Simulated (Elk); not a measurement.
**Optical spectrum of AlAs, level by level**

How far do the settings move the optical read-outs of AlAs?

Calculated with Elk 11.2.3 (patched build); DFT, PBE, all-electron APW+lo, Dirac cores, scalar-relativistic bands, independent-particle optical response without local fields.

**1. The structure**

Symmetry: F-43m, No. 216, cubic system. Conventional cell: a = 5.661 Å, b = 5.661 Å, c = 5.661 Å, α = 90.00°, β = 90.00°, γ = 90.00°. Nearest to As lie 4 Al at 2.45 Å. Al has 4 As at 2.45 Å nearest. Farther neighbours are not listed.

**2. Ground state**

The self-consistent density comes first; it also tells whether there is a gap, which decides the occupations and the need for a Drude term.

This step: DFT, PBE, all-electron APW+lo, Dirac cores, scalar-relativistic bands, ground state (Elk 11.2.3 (patched build)).

Contents of elk.in:

```
tasks
  0
  120

xctype
  20

nempty
  12

lorbcnd
  .true.

rgkmax
  7.0

swidth
  0.0018375

maxscl
  100

epsengy
  1e-05

sppath
  './'

avec
  0.000000000000 5.348680823141 5.348680823141
  5.348680823141 0.000000000000 5.348680823141
  5.348680823141 5.348680823141 0.000000000000

atoms
  2
  'As.in'
  1
  0.750000000000 0.750000000000 0.750000000000   0.000 0.000 0.000
  'Al.in'
  1
  0.000000000000 0.000000000000 0.000000000000   0.000 0.000 0.000

ngridk
  11 11 11
```

On the command line:

```bash
OMP_NUM_THREADS=4 elk
```

Numbers of over 12 decimals in the logs are rounded to 6 here.

The log of the run:

```text
┌─────────────────────────┐
│ Elk code version 11.2.3 │
└─────────────────────────┘

All units are atomic (Hartree, Bohr, etc.)

┌─────────────────────────────────────────────────┐
│ Ground-state run starting from atomic densities │
└─────────────────────────────────────────────────┘

Lattice vectors :
   0.000000000       5.348680823       5.348680823
   5.348680823       0.000000000       5.348680823
   5.348680823       5.348680823       0.000000000

Reciprocal lattice vectors :
 -0.5873584081      0.5873584081      0.5873584081
[...]
species : 1 (As)
   atom 1                    :    31.66850903     (  0.1535827882E-03)
  species : 2 (Al)
   atom 1                    :    11.22261811     (  0.4921404527E-03)
 total in muffin-tins        :    42.89112714
 total calculated charge     :    45.99928184
 total charge                :    46.00000000
 error                       :   0.7181617632E-03

┌──────────────────────────────┐
│ Self-consistent loop stopped │
└──────────────────────────────┘

Warning : core states of species 1 leak from the muffin-tin :   0.1535827882E-03

Warning : core states of species 2 leak from the muffin-tin :   0.4921404527E-03

Wrote STATE.OUT
[key lines of the parts left out:]
total energy                :     -2503.9523967299
```

Wall time 9.8 s (4 threads of AMD EPYC 9B45 (Zen 5), shared host); peak memory 0.1 GiB.

Read-outs, printed or worked out from the files:

```
total energy           : -2504 Ha
Fermi energy           : 4.977 eV
DOS at the Fermi level : 1.42e-7 states/eV/cell
gap on the k-mesh      : 1.495 eV
direct gap on the mesh : 2.058 eV
```

There is a gap, 1.49 eV on this mesh (points off the mesh can give less), so no carriers' term is needed.

**3. Independent particles**

With the density converged, the vertical transitions are summed over the zone.

This step: DFT, PBE, all-electron APW+lo, Dirac cores, scalar-relativistic bands, independent-particle optical response without local fields (Elk 11.2.3 (patched build)).

elk.in: that of step 2 with these lines changed.

```diff
@@ -1,4 +1,6 @@
 tasks
-  0
-  120
+  121
+
+optcomp
+  1 1
 
@@ -17,9 +19,7 @@
 swidth
-  0.0018375
+  0.0055124
 
-maxscl
-  100
-
-epsengy
-  1e-05
+wplot
+  400 100 0
+  0.0 0.51449
```

On the command line:

```bash
OMP_NUM_THREADS=4 elk
```

The log of the run:

```text
┌─────────────────────────────────┐
│ Elk code version 11.2.3 started │
└─────────────────────────────────┘

Info(readinput): the functional depends on the density's gradient
 muffin-tin radial points multiplied by    2.00000
 (not where nrmtscf is given)

┌────────────────────┐
│ Current task : 121 │
└────────────────────┘
Info(checkmt): changed muffin-tin radius of species 1 (As) from   2.4000 to   2.3907
Info(checkmt): changed muffin-tin radius of species 2 (Al) from   2.2000 to   2.1914

Info(findsymcrys): atomic basis shift (lattice) :
  0.2500000000      0.2500000000      0.2500000000
See GEOMETRY.OUT for new atomic positions

Info(dielectric):
 dielectric tensor written to EPSILON_ij.OUT
 optical conductivity written to SIGMA_ij.OUT
 for components
  i = 1, j = 1

┌──────────────────┐
│ Elk code stopped │
└──────────────────┘
```

Run time: 1.3 s. Hardware: 4 threads; peak memory 0.04 GiB; 5.2 s of CPU time.

Numbers from this step:

- electronic dielectric constant ε∞, mean over x, y and z (by symmetry where fewer were run): 9.893
- main peak of Im epsilon, first axis: 4.229 eV

Values under the direct gap are tails of Lorentzian lines. Table of Im ε, E ∥ x by photon energy; read off at these points:

| photon energy (eV) | Im ε, E ∥ x |
| --- | --- |
| 0.00 | 0 |
| 0.50 | 0.0782 |
| 1.00 | 0.177 |
| 1.50 | 0.346 |
| 2.00 | 1.10 |
| 2.50 | 1.84 |
| 3.00 | 8.03 |
| 3.50 | 12.3 |
| 4.00 | 21.5 |
| 4.24 | 28.4 |
| 4.50 | 19.0 |
| 5.00 | 16.9 |
| 5.50 | 13.3 |
| 6.00 | 6.71 |
| 6.50 | 5.61 |
| 7.00 | 5.17 |
| 7.50 | 3.57 |
| 8.00 | 2.78 |
| 8.50 | 2.10 |
| 9.00 | 2.03 |
| 9.50 | 1.32 |
| 10.00 | 1.47 |
| 10.50 | 0.879 |
| 11.00 | 0.846 |
| 11.50 | 0.523 |
| 12.00 | 0.572 |
| 12.50 | 0.407 |
| 13.00 | 0.397 |
| 13.50 | 0.326 |

The Im ε, E ∥ x has its highest peak at 4.24 eV. 

**4. RPA with local fields with scissors of 1.5 eV**

Local fields let the induced charge screen the field inside the cell, which as a rule lowers ε, most along directions where the density is uneven.

This step: DFT, PBE, all-electron APW+lo, Dirac cores, scalar-relativistic bands, RPA, optical limit (Elk 11.2.3 (patched build)).

elk.in: that of step 3 with these lines changed.

```diff
@@ -1,3 +1,9 @@
 tasks
-  121
+  320
+
+fxctype
+  1
+
+gmaxrf
+  2.0
 
@@ -25,2 +31,5 @@
 
+scissor
+  0.055124
+
 sppath
```

On the command line:

```bash
OMP_NUM_THREADS=4 elk
```

The log of the run:

```text
┌─────────────────────────────────┐
│ Elk code version 11.2.3 started │
└─────────────────────────────────┘

Info(readinput): the functional depends on the density's gradient
 muffin-tin radial points multiplied by    2.00000
 (not where nrmtscf is given)

┌────────────────────┐
│ Current task : 320 │
└────────────────────┘
Info(checkmt): changed muffin-tin radius of species 1 (As) from   2.4000 to   2.3907
Info(checkmt): changed muffin-tin radius of species 2 (Al) from   2.2000 to   2.1914

Info(findsymcrys): atomic basis shift (lattice) :
  0.2500000000      0.2500000000      0.2500000000
See GEOMETRY.OUT for new atomic positions

Info(tddftlr):
 Dielectric tensor written to EPSILON_TDDFT_ij.OUT
 Inverse written to EPSINV_TDDFT_ij.OUT
 Macroscopic part written to EPSM_TDDFT_ij.OUT
 for components
  i = 1, j = 1

 Faraday angle parameters Δδ and Δβ written to FARADAY.OUT
 MOKE Kerr angle written to KERR_TDDFT.OUT
 Magnetic linear dichroism (MLD) spectrum written to MLD.OUT

 Note that the q-vector is zero and therefore the head of the
 tensor is a 3 × 3 matrix and the wings are 3 × ngrf matrices

┌──────────────────┐
│ Elk code stopped │
└──────────────────┘
```

Elapsed: 2.1 min, on 4 threads; peak memory 0.13 GiB.

This step gave:

| Property | Result |
| --- | --- |
| electronic dielectric constant ε∞, mean over x, y and z (by symmetry where fewer were run) | 6.850 |
| main peak of Im epsilon, first axis | 5.771 eV |

The runs together. Table of Im ε by photon energy; read off at these points:

| photon energy (eV) | base run | RPA with local fields with scissors of 1.5 eV |
| --- | --- | --- |
| 0.00 | 0 | - |
| 0.50 | 0.0782 | 0.0247 |
| 1.00 | 0.177 | 0.0520 |
| 1.50 | 0.346 | 0.0854 |
| 2.00 | 1.10 | 0.131 |
| 2.50 | 1.84 | 0.201 |
| 3.00 | 8.03 | 0.337 |
| 3.50 | 12.3 | 1.04 |
| 4.00 | 21.5 | 1.61 |
| 4.24 | 28.4 | 3.76 |
| 4.50 | 19.0 | 6.94 |
| 5.00 | 16.9 | 10.0 |
| 5.50 | 13.3 | 16.4 |
| 5.77 | 7.70 | 22.9 |
| 6.00 | 6.71 | 17.2 |
| 6.50 | 5.61 | 14.4 |
| 7.00 | 5.17 | 12.6 |
| 7.50 | 3.57 | 6.07 |
| 8.00 | 2.78 | 5.63 |
| 8.50 | 2.10 | 5.01 |
| 9.00 | 2.03 | 3.56 |
| 9.50 | 1.32 | 3.24 |
| 10.00 | 1.47 | 2.13 |
| 10.50 | 0.879 | 2.21 |
| 11.00 | 0.846 | 1.55 |
| 11.50 | 0.523 | 1.90 |
| 12.00 | 0.572 | 1.14 |
| 12.50 | 0.407 | 1.06 |
| 13.00 | 0.397 | 0.723 |
| 13.50 | 0.326 | 0.717 |

ε∞ goes from 9.89 to 6.85 and the main peak goes from 4.23 to 5.77 eV, at 12 times the base run's time with the bands' step included (this step alone took 2.1 min, against 1.3 s). Kernel and scissors change together here, so their effects are mixed.

**5. RPA with local fields with scissors of 2 eV**

The induced potential is part of this response.

elk.in: that of step 4 with these lines changed.

```diff
@@ -32,3 +32,3 @@
 scissor
-  0.055124
+  0.073499
```

On the command line:

```bash
OMP_NUM_THREADS=4 elk
```

The log of the run:

```text
┌─────────────────────────────────┐
│ Elk code version 11.2.3 started │
└─────────────────────────────────┘

Info(readinput): the functional depends on the density's gradient
 muffin-tin radial points multiplied by    2.00000
 (not where nrmtscf is given)

┌────────────────────┐
│ Current task : 320 │
└────────────────────┘
Info(checkmt): changed muffin-tin radius of species 1 (As) from   2.4000 to   2.3907
Info(checkmt): changed muffin-tin radius of species 2 (Al) from   2.2000 to   2.1914

Info(findsymcrys): atomic basis shift (lattice) :
  0.2500000000      0.2500000000      0.2500000000
See GEOMETRY.OUT for new atomic positions

Info(tddftlr):
 Dielectric tensor written to EPSILON_TDDFT_ij.OUT
 Inverse written to EPSINV_TDDFT_ij.OUT
 Macroscopic part written to EPSM_TDDFT_ij.OUT
 for components
  i = 1, j = 1

 Faraday angle parameters Δδ and Δβ written to FARADAY.OUT
 MOKE Kerr angle written to KERR_TDDFT.OUT
 Magnetic linear dichroism (MLD) spectrum written to MLD.OUT

 Note that the q-vector is zero and therefore the head of the
 tensor is a 3 × 3 matrix and the wings are 3 × ngrf matrices

┌──────────────────┐
│ Elk code stopped │
└──────────────────┘
```

Wall time 2.1 min (4 threads); peak memory 0.13 GiB.

Read-outs, printed or worked out from the files:

* electronic dielectric constant ε∞, mean over x, y and z (by symmetry where fewer were run): 6.430
* main peak of Im epsilon, first axis: 6.271 eV

The runs together. Table of Im ε by photon energy; read off at these points:

| photon energy (eV) | base run | RPA with local fields with scissors of 2 eV |
| --- | --- | --- |
| 0.00 | 0 | - |
| 0.50 | 0.0782 | 0.0191 |
| 1.00 | 0.177 | 0.0399 |
| 1.50 | 0.346 | 0.0643 |
| 2.00 | 1.10 | 0.0955 |
| 2.50 | 1.84 | 0.139 |
| 3.00 | 8.03 | 0.208 |
| 3.50 | 12.3 | 0.343 |
| 4.00 | 21.5 | 1.04 |
| 4.24 | 28.4 | 1.03 |
| 4.50 | 19.0 | 1.62 |
| 5.00 | 16.9 | 6.97 |
| 5.50 | 13.3 | 10.1 |
| 6.00 | 6.71 | 16.5 |
| 6.26 | 7.31 | 23.0 |
| 6.50 | 5.61 | 17.2 |
| 7.00 | 5.17 | 14.5 |
| 7.50 | 3.57 | 12.6 |
| 8.00 | 2.78 | 6.09 |
| 8.50 | 2.10 | 5.65 |
| 9.00 | 2.03 | 5.03 |
| 9.50 | 1.32 | 3.58 |
| 10.00 | 1.47 | 3.27 |
| 10.50 | 0.879 | 2.14 |
| 11.00 | 0.846 | 2.22 |
| 11.50 | 0.523 | 1.57 |
| 12.00 | 0.572 | 1.91 |
| 12.50 | 0.407 | 1.15 |
| 13.00 | 0.397 | 1.07 |
| 13.50 | 0.326 | 0.731 |

ε∞ goes from 9.89 to 6.43 and the main peak goes from 4.23 to 6.27 eV, at 12 times the base run's time with the bands' step included (this step alone took 2.1 min, against 1.3 s). Kernel and scissors change together here, so their effects are mixed.

**6. RPA with local fields with scissors of 3 eV**

elk.in: that of step 5 with these lines changed.

```diff
@@ -32,3 +32,3 @@
 scissor
-  0.073499
+  0.110248
```

On the command line:

```bash
OMP_NUM_THREADS=4 elk
```

The log of the run:

```text
┌─────────────────────────────────┐
│ Elk code version 11.2.3 started │
└─────────────────────────────────┘

Info(readinput): the functional depends on the density's gradient
 muffin-tin radial points multiplied by    2.00000
 (not where nrmtscf is given)

┌────────────────────┐
│ Current task : 320 │
└────────────────────┘
Info(checkmt): changed muffin-tin radius of species 1 (As) from   2.4000 to   2.3907
Info(checkmt): changed muffin-tin radius of species 2 (Al) from   2.2000 to   2.1914

Info(findsymcrys): atomic basis shift (lattice) :
  0.2500000000      0.2500000000      0.2500000000
See GEOMETRY.OUT for new atomic positions

Info(tddftlr):
 Dielectric tensor written to EPSILON_TDDFT_ij.OUT
 Inverse written to EPSINV_TDDFT_ij.OUT
 Macroscopic part written to EPSM_TDDFT_ij.OUT
 for components
  i = 1, j = 1

 Faraday angle parameters Δδ and Δβ written to FARADAY.OUT
 MOKE Kerr angle written to KERR_TDDFT.OUT
 Magnetic linear dichroism (MLD) spectrum written to MLD.OUT

 Note that the q-vector is zero and therefore the head of the
 tensor is a 3 × 3 matrix and the wings are 3 × ngrf matrices

┌──────────────────┐
│ Elk code stopped │
└──────────────────┘
```

It took 2 min on 4 threads; peak memory 0.13 GiB.

This step gave:

* electronic dielectric constant ε∞, mean over x, y and z (by symmetry where fewer were run): 5.756
* main peak of Im epsilon, first axis: 7.271 eV

The runs together. Im ε against photon energy; read off at these points:

| photon energy (eV) | base run | RPA with local fields with scissors of 3 eV |
| --- | --- | --- |
| 0.00 | 0 | - |
| 0.50 | 0.0782 | 0.0122 |
| 1.00 | 0.177 | 0.0252 |
| 1.50 | 0.346 | 0.0397 |
| 2.00 | 1.10 | 0.0570 |
| 2.50 | 1.84 | 0.0788 |
| 3.00 | 8.03 | 0.108 |
| 3.50 | 12.3 | 0.150 |
| 4.00 | 21.5 | 0.217 |
| 4.24 | 28.4 | 0.268 |
| 4.50 | 19.0 | 0.352 |
| 5.00 | 16.9 | 1.05 |
| 5.50 | 13.3 | 1.62 |
| 6.00 | 6.71 | 6.97 |
| 6.50 | 5.61 | 10.1 |
| 7.00 | 5.17 | 16.5 |
| 7.28 | 3.99 | 23.1 |
| 7.50 | 3.57 | 17.3 |
| 8.00 | 2.78 | 14.5 |
| 8.50 | 2.10 | 12.7 |
| 9.00 | 2.03 | 6.13 |
| 9.50 | 1.32 | 5.70 |
| 10.00 | 1.47 | 5.07 |
| 10.50 | 0.879 | 3.62 |
| 11.00 | 0.846 | 3.31 |
| 11.50 | 0.523 | 2.17 |
| 12.00 | 0.572 | 2.25 |
| 12.50 | 0.407 | 1.59 |
| 13.00 | 0.397 | 1.94 |
| 13.50 | 0.326 | 1.17 |

ε∞ goes from 9.89 to 5.76 and the main peak goes from 4.23 to 7.27 eV, at 12 times the base run's time with the bands' step included (this step alone took 2 min, against 1.3 s). Kernel and scissors change together here, so their effects are mixed.

**7. Runs side by side**

Times include the step that made the bands; memory is that of the last step alone.

Times are for 4 threads of AMD EPYC 9B45 (Zen 5), shared host. Results by setting:

| no. | run | electronic dielectric constant ε∞, mean over x, y and z (by symmetry where fewer were run) | main peak of Im epsilon, first axis (eV) | time | memory (GiB) |
| --- | --- | --- | --- | --- | --- |
| 1 | independent particles | 9.893 | 4.229 | 11 s | 0.04 |
| 2 | RPA with local fields with scissors of 1.5 eV | 6.850 | 5.771 | 2.3 min | 0.13 |
| 3 | RPA with local fields with scissors of 2 eV | 6.430 | 6.271 | 2.3 min | 0.13 |
| 4 | RPA with local fields with scissors of 3 eV | 5.756 | 7.271 | 2.1 min | 0.13 |

**8. Results**

```json
{
 "electronic dielectric constant ε∞, mean over x, y and z (by symmetry where fewer were run) (independent particles)": "9.89",
 "main peak of Im epsilon, first axis": "4.23 eV"
}
```

What this shows: ε∞ moves most in “RPA with local fields with scissors of 3 eV” (-42 %), “RPA with local fields with scissors of 2 eV” (-35 %) and “RPA with local fields with scissors of 1.5 eV” (-31 %). On the mesh the gap is 1.49 eV and the least direct gap 2.06 eV, so on this mesh the band edges lie at different points. Across the runs of step 7 the electronic dielectric constant ε∞, mean over x, y and z (by symmetry where fewer were run) runs from 5.76 (RPA with local fields with scissors of 3 eV) to 9.89 (independent particles), while the wall time spans a factor of 12. In the base spectrum excitons and phonon-assisted transitions are missing, and so are local fields; PBE gaps are as a rule too small, which pulls the onset down and ε∞ up. The sum runs over mesh points, so small or evenly spaced maxima can still be ripples of the mesh.

[Machine, clock and banner lines and Python warnings are left out of the logs.]

[Logs are printed without paths, hosts, clocks, repeated set-up lines and the standing remarks that a program may print on its own settings, such as how far it seeks lower states.]

[Hosts, paths, dates, database ids (printed as entryN), source tags and the programs' standing remarks are cut or masked in the printed files.]
